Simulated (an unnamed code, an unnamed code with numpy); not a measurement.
Computed results, one entry a study.

```
Carriers in TiO2
1.0
     4.53838    0.00000    0.00000
     0.00000    5.49504    0.00000
     0.00000    0.00000    4.87887
Ti O
4 8
Direct
  0.00000 0.17524 0.25000
  0.50000 0.32476 0.75000
  0.00000 0.82476 0.75000
  0.50000 0.67524 0.25000
  0.27159 0.38184 0.41881
  0.22841 0.11816 0.91881
  0.77159 0.11816 0.58119
  0.72841 0.38184 0.08119
  0.72841 0.61816 0.58119
  0.77159 0.88184 0.08119
  0.22841 0.88184 0.41881
  0.27159 0.61816 0.91881
# method: DFT PBEsol, scalar-relativistic, plane waves, PAW; PAW set soft_1
# program: the unnamed code and the unnamed code with numpy post-processing
# settings of one run: cutoff 600 eV, 4×4×4 k-mesh, fixed occupations, PAW set soft 1
# cost: 8 runs, 3.7 min in all on 4 threads of Arm Neoverse V1, shared host (the runs of this entry)
# notes: Semilocal functionals usually give gaps that are too small, and light masses that are too light along with them.
# gap: 2.660 eV, indirect
# valence-band maximum: Γ
# conduction-band minimum: Z
# hole masses along [100], from the top branch down (mₑ): 0.437, 3.71
# hole masses along [001], from the top branch down (mₑ): 3.97, 1.39
# Seebeck coefficient at 300 K, n-type 1e19 cm⁻³ (x, y, z): -562, -542, -544 µV/K
# Seebeck coefficient at 300 K, p-type 1e19 cm⁻³ (x, y, z): 464, 458, 463 µV/K
```

[Launcher and loader lines and one remark on files are left out of these logs.]

[Logs are printed without paths, hosts, clocks, repeated set-up lines and the standing remarks that a program may print on its own settings, such as how far it seeks lower states.]

[Hosts, paths, dates, database ids (printed as entryN), source tags and the programs' standing remarks are cut or masked in the printed files.]
